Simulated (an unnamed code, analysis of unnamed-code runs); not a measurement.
# Charge state 0 of Ca_Al-Bi_N in AlN (P6_3mc), part 2 of 2

One charge state (0) of a complex in AlN (P6_3mc), run in a cell of 72 host atoms with 1 Ca put on a site of the host and 1 Bi put on a site of the host.

unnamed code; plane-wave PAW DFT, PBE; relaxation and single points of a defect supercell.

So far: The structure; Geometry, PBE.

## (3) Single point on the relaxed structure

Level of this step: plane-wave PAW DFT, PBE; single point of a neutral defect supercell on the structure relaxed with PBE; PAW set soft_1 (unnamed code).

Defect states can disperse in a cell of this size, so the energy is taken again at a 2×2×2 shifted mesh, on the relaxed structure. This run also reports how far each state near the gap is spread, and the spin density at the nuclei.

The sampling is now a 2×2×2 shifted mesh.

q0_M1.point/input.yaml

```yaml
crystal:
  checkpoint: "../q0_M1.relax_smeared.run"
  host: checkpoint
basis:
  ecutwfc: 420
  xc_grid: 2
hamiltonian:
  xc: pbe
  pseudopotentials: { kind: paw, paw: { folder: soft_1 } }
kpoints:
  mp_grid: { grid: [2, 2, 2], shift: [0.5, 0.5, 0.5] }
magnetization:
  spin_polarized: true
  initial_magnetization: 1
  spin_locking: { lock_magnetization: hard }
scf:
  occupations: { method: fermi_dirac, width: 0.01 }
  max_iter: 80
output:
  forces: true
  eigenvalues: true
  charged_corrections:
    epsilon: [4.49, 4.49, 4.72]
    static_epsilon: [8.15, 8.15, 9.65]
    defect_position: [0.333333, 0.5, 0.47]
  eigenstates: { localisation: true }
  populations: true
  efg: {}
  band_densities: [{ bands: [v1, v1] }, { bands: [c1, c1] }]
  write_density: true
  write_potential: true
  volumetric_format: npy
  elf: true
checkpoint:
  read: "../q0_M1.relax_smeared.run"
  write: "../q0_M1.point.run"
  compress: false
  write_wavefunctions: false
  write_every: 100000
```

Run with:

```sh
$ dft run input.yaml --threads 4 --pin off --max-ram 7536MiB --backend cpu --events-out ev --progress --plain --runs-dir out
```

Numbers of over 12 decimals in the logs are rounded to 6 here.

Log:

```text
[...]
Warning: the atoms were moved onto the symmetric positions of the space group found under crystal.symmetry.tolerance 1.0e-5 (fractional; [...]
Warning: crystal.symmetry: narrowed to the stabiliser of the k-point mesh — unitary ops 2 → 1; [...]
Warning: checkpoint.read: the run can stay near the saved state's solution: 4 site(s) moved relative to the saved geometry (max |Δs| = 3.405e-6 fractional); [...]
crystal.checkpoint: the structure is that of <dir>, a `relax` run, at its step 14: its result, under pbe at a charge of 0 e; 72 atoms read, 0 with a starting moment; crystal.structure_sha256 for this input is
Bi: output.efg is read without spin–orbit coupling, which moves field gradients at and beside such atoms by some per cent and up to a factor of two; PAW files take it under magnetization.noncollinear and magnetization.spin_orbit
[...]
Crystal: 72 atoms, lattice volume = 766.132 Å³
Basis set: ecut = 420 eV, 14913 PW (Γ), exchange–correlation on 128×128×144 points (8 copies of the dense FFT grid, shifted against one another)
Bands: 225, of which v1, the nominal top of the filled ones, is band 153 counted from 1 (152 counted from 0)
Symmetry: 1 space group operations
k-points: 4 of 8 (time reversal used)
[...]
Starting moments: Σ|m| = 1 μB on 72 of 72 sites; this step starts from the density that it was given
[...]
iter 1 solved again at ethr=3.15e-5 eV; its pass at ethr=3.10e-3 eV (dr2=9.61e-2 eV) is discarded
[...]
SCF iter   9: F=-46555.150780 eV  HF=-46555.150780 eV  |F-HF|=8.44e-10  |Δ(HF+E_count)|=   1.15e-8  Δρ=3.72e-7 (↑3.41e-7 ↓3.72e-7)  dr2=4.04e-9  dr2_m=5.33e-11  M=1.000 μB ∫|m|=1.068 μB  ethr=6.98e-12  ⟨swp⟩=6.0  Hψ=7270  notcnv=0
SCF 1 converged in 9 iterations: F = -46555.150780 eV  dr2 = 4.04e-9
[...]
SCF converged after 9 iterations
Stability checked in part: among states of this total moment the steps that led to this state did not find it unstable. No probe was made; neither looks for a lower state of another moment (fixed_total_moment; see scf.lower_state_search)
Magnetization: 1.0000 μB (153.0000 up, 152.0000 down)
Absolute magnetization: 1.0722 μB (∫|ρ↑−ρ↓|, with the PAW one-centre terms)
[...]
Per-site moments (μB) at R_I (Å): [(1.2419566709989014e-5, 0.778066), (0.00582596, 0.765216), (0.00120762, 0.755325), [... 69 left out ...]
Free energy (F): -46555.150780 eV
[...]
Internal energy: -46555.150780 eV  (E = F + TS)
E sigma→0 (E₀):  -46555.150780 eV
Fermi energy:    9.511126 (↑ 10.745008, ↓ 9.432565) eV
[...]
--- Forces (eV/Å), atoms counted from 1 ---
  atom   1  Al    -0.01231053     0.02138770     0.08833932
  atom   2  Al    -0.12355537    -0.07674488     0.08555497
  [... 6 atoms left out ...]
  atom   9  Al     0.05979895     0.01625463    -0.02702025
  atom  10  Al    -0.12694066    -0.04608896     0.11695494
  atom  11  Bi     0.10226223     0.05488075    -0.13371003
  [... 1 atom left out ...]
  atom  13  Al    -0.02487839    -0.01343880     0.04664748
  [... 20 atoms left out ...]
  atom  34  Ca     0.00975256     0.02670052     0.14428377
  atom  35  N     -0.21822860    -0.01261199    -0.06577433
  atom  36  N     -0.01944958    -0.01023106     0.03943676
  [... 3 atoms left out ...]
  atom  40  N     -0.02204671    -0.01310965    -0.33601266
  [... 2 atoms left out ...]
  atom  43  N     -0.09228101    -0.15660542    -0.06083612
  [... 29 atoms left out ...]
  max |Σ_I F_I| component: 4.49e-5 eV/Å
--- PAW observables at the nuclei: V_zz in 10²¹ V/m², potentials from the cell's mean, atoms counted from 1 ---
  [... 2 lines on atoms farther from the defect left out ...]
  atom   2  Al V_zz =    +1.854122   η = 0.5930   by run symmetry: allowed
            electrostatic potential = -1232.015238 V   contact ρ = 10127.710863 e/Å³   contact ρ_s (e/Å³): all electrons +0.117604, valence +0.116626
  [... 12 lines on atoms farther from the defect left out ...]
  atom   9  Al V_zz =    +3.087360   η = 0.2999   by run symmetry: allowed
[...]
atom  10  Al V_zz =    +1.933556   η = 0.5677   by run symmetry: allowed
[...]
atom  11  Bi V_zz =  +100.344413   η = 0.1961   by run symmetry: allowed
[...]
atom  13  Al V_zz =    +2.954485   η = 0.5986   by run symmetry: allowed
[...]
atom  34  Ca V_zz =    +6.554067   η = 0.5636   by run symmetry: allowed
[...]
atom  35  N  V_zz =    -2.206703   η = 0.1381   by run symmetry: allowed
[...]
atom  36  N  V_zz =    -2.050534   η = 0.3796   by run symmetry: allowed
[...]
atom  40  N  V_zz =    -2.298388   η = 0.2847   by run symmetry: allowed
[...]
atom  43  N  V_zz =    -2.234555   η = 0.1362   by run symmetry: allowed
[...]
--- Band table (eV; the first three rows and the last of 8) ---
[...]
[... further k-points left out ...]
--- Löwdin populations: 72 sites ---
  site symbol       q [e]    m [muB]
     0     Al      1.9128    -0.0002
     1     Al      2.1337     0.0281
  [... 6 atoms left out ...]
     8     Al      2.0465    -0.0031
     9     Al      2.1319     0.0331
    10     Bi     15.1066     0.5523
  [... 1 atom left out ...]
    12     Al      1.9487    -0.0001
  [... 20 atoms left out ...]
    33     Ca      8.1469     0.0108
    34      N      6.1148     0.0836
    35      N      6.0147     0.0113
  [... 3 atoms left out ...]
    39      N      6.0975     0.0030
  [... 2 atoms left out ...]
    42      N      6.1155     0.0828
  [... 29 atoms left out ...]
  spilling = 0.008622 (of n_electrons = 305.000000)
--- Band densities, each state counted as filled ---
  window                                       electrons  max residual (eV)  cut levels
  bands: [v1, v1]                    1.000000 + 1.000000             5.1e-5           0
  bands: [c1, c1]                    1.000000 + 1.000000             4.3e-5           0
```

The job ended after 1.8 min (4 threads of Arm Neoverse V2, shared host; peak memory 3.7 GiB; 7.2 min of CPU time).

The column dr2 measures how far the density is from self-consistency, as an energy; F and HF (Harris–Foulkes) agree once it is small.

Under PBE at a 2×2×2 shifted mesh the largest force component on this structure is 0.34 eV/Å, so it isn't at rest in these settings.

States next to the filling edge at the first k-point, on the run's own zero (eigenstates.tsv). The participation number counts the atoms that a state is spread over, of 72; bands count from 0.

```
spin  band  energy (eV)  occupation  participation  largest share on  share
down   146        7.276        1.00           24.7               N35   0.11
down   147        7.366        1.00           13.3               N40   0.22
down   148        7.600        1.00           10.5               N35   0.22
down   149        7.877        1.00            7.6               N43   0.27
down   150        9.004        1.00            7.8              Bi11   0.30
down   151        9.112        1.00            7.0              Bi11   0.33
down   152        9.631        0.00            5.5              Bi11   0.38
down   153       12.363        0.00           31.1              Al10   0.08
down   154       12.529        0.00           33.9              Ca34   0.12
down   155       12.641        0.00           45.4              Al29   0.05
down   156       12.742        0.00           41.4              Al10   0.06
  up   147        7.337        1.00           16.6               N40   0.18
  up   148        7.531        1.00           13.0               N35   0.19
  up   149        7.780        1.00            8.8               N43   0.25
  up   150        8.878        1.00            8.0              Bi11   0.30
  up   151        8.926        1.00            6.9              Bi11   0.34
  up   152        9.129        1.00            6.1              Bi11   0.34
  up   153       12.357        0.00           31.1              Al10   0.08
  up   154       12.506        0.00           31.8              Ca34   0.13
  up   155       12.626        0.00           45.9              Ca34   0.05
  up   156       12.723        0.00           40.2              Ca34   0.07
  up   157       12.808        0.00           46.2              Ca34   0.09
```

Under PBE at the first k-point of a 2×2×2 shifted mesh, the highest filled state is spin up, spread over 6 of 72 atoms, and the lowest empty one, 0.50 eV above it, is spin down, spread over 6 of 72 atoms.

Valence electrons by atom (Löwdin), nearest atoms first, with the excess over far atoms of the same element, which can also hold differences between inequivalent host sites (the log counts sites from 0):

```
atom  distance from the centre (Å)  electrons  excess
Bi11                          0.73     15.107       -
Ca34                          2.00      8.147       -
Al10                          2.64      2.132   0.212
 Al2                          2.65      2.134   0.214
 N43                          2.69      6.115   0.095
 N35                          2.70      6.115   0.094
Al13                          3.02      1.949   0.029
 N40                          3.04      6.097   0.077
```

The largest moments in the atoms' spheres: Bi11 0.15, N43 0.06, N35 0.06, Ca34 0.04, N51 0.04, N59 0.04 μB.

Isotropic hyperfine couplings from the contact spin densities (Fermi contact term with core polarisation, no dipolar part), the largest:

```
atom  isotope  distance from the centre (Å)  contact spin density (e/Å³)  A (MHz)
Bi11    209Bi                          0.73                         4.49    485.9
Al10     27Al                          2.64                        0.167     28.9
 Al2     27Al                          2.65                        0.118     20.3
Al58     27Al                          4.05                        0.113     19.6
Ca34     43Ca                          2.00                        0.251    -11.2
Al66     27Al                          4.04                       0.0608     10.5
 N59      14N                          3.85                        0.208     10.0
 N35      14N                          2.70                        0.190      9.1
 N51      14N                          3.86                        0.171      8.2
 N43      14N                          2.69                        0.159      7.6
```

Spin density in the ac plane at fractional y = 0.500, through the centre, with atoms of Al and Bi and N within 0.45 Å of it.

Values in units of 1e-2 e/Å³, 13 rows by 16 columns, each cell a mean:
```
 0.0  0.0  0.0  0.0  0.0  0.0  0.0  0.0  0.0  0.1  0.0  0.0  0.0  0.0  0.0  0.0
 0.0  0.0  0.0  0.0  0.0  0.0  0.0  0.0  0.0  0.0  0.0  0.0  0.0  0.0  0.0  0.0
 0.0  0.0  0.0  0.0  0.0  0.0  0.1  0.0  0.0  0.0  0.0  0.0  0.0  0.0  0.0  0.0
 0.0  0.1  0.0  0.0  0.0  0.0  0.2  0.0  0.0  0.0  0.0  0.0  0.1  0.0  0.0  0.0
 0.0  0.1  0.0 -0.1  0.0  0.2  0.2  0.0  0.1  0.1  0.0  0.0  0.0  0.0  0.0  0.0
 0.0  0.4  0.8 -0.1  0.4  2.6  2.7  0.6  0.4  0.3  0.0  0.0  0.0  0.0  0.0  0.0
 0.2  1.8  4.1  0.9  0.6  5.8  9.0  2.5  0.4  1.0  0.1  0.3  0.2  0.5  0.3  0.9
 0.2  1.7  4.7  1.7  1.8  4.3  8.6  2.4  0.5  1.7  0.4  0.7  0.4  0.7  0.5  1.3
 0.0  0.5  1.8  1.5 -0.1  1.9  2.8  0.7  0.0  0.1  0.0  0.1  0.1  0.1  0.0  0.0
 0.0  0.1  0.1  0.2 -0.2 -0.1  0.1  0.0  0.0  0.0  0.0  0.0  0.0  0.0  0.0  0.0
 0.1  0.8  0.4  0.0  0.0  0.1  0.4  0.2  0.0  0.0  0.0  0.0  0.0  0.0  0.0  0.0
 0.1  0.0  0.0  0.0  0.0  0.0  0.0  0.1  0.0  0.0  0.0  0.0  0.0  0.0  0.0  0.0
 0.0  0.0  0.0  0.0  0.0  0.0  0.0  0.0  0.0  0.0  0.0  0.0  0.0  0.0  0.0  0.0
```
Columns run along a (9.4 Å), rows up along c (10.0 Å). Atoms in or near the plane, at fractional coordinates: Al at (0.23, 0.17), Bi at (0.27, 0.42), N at (0.44, 0.76), Al at (0.78, 0.49), Al at (0.78, 0.00), N at (0.77, 0.68).

Electrostatic potential energy in the ac plane at fractional y = 0.500, through the centre, with atoms of Al and Bi and N within 0.45 Å of it. With pseudopotentials it is smooth inside the atoms' cores, unlike the true potential.

Ten even steps from '_' (-24 eV) to '@' (11 eV), each cell a mean:
```
++++**++**==..==##++++**++****--++**++**++++**--==##
##++++**%%++--++%%**++++++##**--++%%##****##**..::**
@@%%%%%%@@%%%%@@@@%%##**##%%%%%%%%@@@@@@@@@@%%**##%%
@@@@@@@@%%######%%@@@@%%@@%%######%%@@@@@@@@%%####%%
%%@@@@@@##++++++**%%++==####++++++##@@@@@@%%**++++**
####**##**++**++++**..__==**++++==**%%%%%%##++**++++
**::__==**++++++**##====####++==++##==::==**++++++++
##--::++%%##****%%@@@@@@@@%%####%%##::__..####****##
@@%%%%@@@@@@@@@@@@@@@@@@%%%%%%%%@@@@##==**@@@@%%%%@@
%%####%%@@@@@@@@@@@@@@%%##**##%%@@@@%%%%%%%%@@@@@@@@
**++++**%%@@@@%%@@@@%%##**++**%%@@%%**++++**%%@@@@%%
++++++++####++--==**%%%%####%%%%@@##++**##++**%%%%##
**++++**##--______..**%%%%@@%%##**##++####++**==::++
%%%%%%%%##..________++%%@@@@%%====##**++++****::__==
@@@@@@@@##::________**@@@@@@@@##**%%@@%%%%%%%%##**%%
@@@@@@@@@@**::....++%%@@@@@@@@%%%%@@@@@@@@@@%%%%%%%%
%%@@@@@@@@@@%%##%%@@@@@@@@##++++**%%@@@@@@%%**++++++
**@@@@@@@@%%####%%@@@@@@%%**++**++**%%%%%%##++****++
****++##%%++++++**%%%%####**++**++****::::**++****++
##::..==**++##**++##==::==##**++**##++....**##**++**
@@++==**##++**++++##++--**@@%%%%%%@@%%****%%@@%%%%@@
@@%%%%%%%%**++**##%%%%%%@@@@@@@@@@@@%%####%%@@@@@@@@
##++++**%%%%%%%%%%%%####%%@@@@@@@@##++++++**%%@@@@@@
++++**++######%%%%**++++++##@@%%%%**++##**++##%%@@%%
```
Columns run along a (9.4 Å; values clipped at the 3rd and 97th percentile), rows up along c (10.0 Å). Atoms in or near the plane, at fractional coordinates: Al at (0.23, 0.17), Bi at (0.27, 0.42), N at (0.44, 0.76), Al at (0.78, 0.49), Al at (0.78, 0.00), N at (0.77, 0.68).

Valence density in the ac plane at fractional y = 0.500, through the centre, with atoms of Al and Bi and N within 0.45 Å of it. It is the smooth field of the valence electrons, not physical close to the nuclei.

Values in e/Å³, 13 rows by 16 columns, each cell a mean:
```
0.4 0.1 0.5 1.5 1.5 0.5 0.2 0.2 0.8 1.6 1.0 0.3 0.2 0.8 1.8 1.2
0.2 0.1 0.2 0.5 0.5 0.3 0.3 0.3 0.4 0.6 0.4 0.2 0.1 0.4 0.9 0.6
0.3 0.4 0.3 0.2 0.2 0.6 1.4 1.2 0.4 0.2 0.2 0.3 0.3 0.2 0.2 0.2
1.2 2.0 0.9 0.2 0.2 0.6 1.4 1.2 0.4 0.2 0.5 1.5 1.5 0.6 0.2 0.3
0.6 1.0 0.5 0.2 0.1 0.2 0.2 0.2 0.2 0.2 0.4 1.3 1.4 0.5 0.1 0.2
0.2 0.2 0.2 0.2 0.2 0.2 0.2 0.4 0.5 0.2 0.2 0.3 0.3 0.2 0.2 0.2
0.4 0.2 0.4 0.9 2.2 1.5 0.4 0.2 0.4 0.7 0.7 0.3 0.1 0.4 1.1 1.1
0.4 0.2 0.4 2.0 5.6 3.7 0.6 0.2 0.4 1.2 1.1 0.4 0.2 0.5 1.5 1.5
0.2 0.1 0.2 0.6 1.6 1.0 0.3 0.1 0.2 0.4 0.4 0.2 0.1 0.2 0.4 0.3
0.4 0.5 0.3 0.2 0.3 0.3 0.3 0.4 0.2 0.1 0.3 0.6 0.8 0.4 0.1 0.2
1.1 1.9 0.9 0.2 0.1 0.5 1.3 1.5 0.5 0.2 0.4 1.4 2.0 0.8 0.2 0.3
0.5 0.8 0.5 0.2 0.2 0.4 0.8 0.8 0.3 0.1 0.2 0.4 0.6 0.3 0.1 0.2
0.2 0.2 0.3 0.6 0.6 0.3 0.2 0.2 0.3 0.5 0.4 0.2 0.1 0.3 0.4 0.4
```
Columns run along a (9.4 Å), rows up along c (10.0 Å). Atoms in or near the plane, at fractional coordinates: Al at (0.23, 0.17), Bi at (0.27, 0.42), N at (0.44, 0.76), Al at (0.78, 0.49), Al at (0.78, 0.00), N at (0.77, 0.68).

From the caveats of place-levels on the PBE run of this state at a 2×2×2 shifted mesh, each cut to its opening words:

- charge 0 (1 μB): the far atoms show a dipole or second moment of the defect's charge, for which the correction takes or leaves out 0.164 eV: further moments aren't read, and [...]
- charge 0 (1 μB): its sublattices stand up to 0.0155 Å off the host's, which by the two runs' forces adds about -0.01 eV to its energy against the host's, and moves the band [...]

## (4) Outcome

```yaml
charge: 0
total_moment: 1.00 μB, locked in the input
energy_gained_in_the_first_finished_relaxation_of_this_state_as_set_up: 24.55 eV, from the randomly displaced start
largest_displacement_from_the_ideal_sites: 1.06 Å
atoms_nearest_to_the_centre: Bi 0.73, Ca 2.00, Al 2.64, Al 2.65, N 2.69, N 2.70 Å
highest_filled_state_at_the_first_k_point: spin up, spread over 6 of 72 atoms
lowest_empty_state_at_the_first_k_point: 0.50 eV above it, spin down, spread over 6 of 72 atoms
```

**Reading.** At charge 0 the cell relaxes by 24.55 eV from its start (a figure that depends in part on that start) in its first finished relaxation; after the last one (PBE) atoms stand up to 1.06 Å from the ideal sites; at the first k-point the highest filled state is spread over 6 of 72 atoms and the lowest empty one lies 0.50 eV above it. place-levels (PBE) holds charge 0 at 1 μB, and puts (0/−1) at 2.43 eV above the valence top, with a gap of 4.02 eV. The energy fell by 24.552 eV from the randomly displaced start; against the sites as typed, Ca34 ends farthest off, by 1.06 Å, once the mean shift is taken out. What this leaves open: PBE makes the gap too small and tends to spread out bound carriers; spin–orbit coupling, which can matter with heavy atoms, is left out; force components of up to 0.34 eV/Å remain in a run at the final settings.

[Logs are printed without paths, hosts, clocks, repeated set-up lines and the standing remarks that a program may print on its own settings, such as how far it seeks lower states.]

[Hosts, paths, dates, database ids (printed as entryN), source tags and the programs' standing remarks are cut or masked in the printed files.]

[A defect's name tells the site on which it was built; relaxed atoms can leave that site.]

[For some hosts the program warned that the k-mesh of the response run may be too coarse for force constants and the static dielectric constant; such warnings are not shown here.]
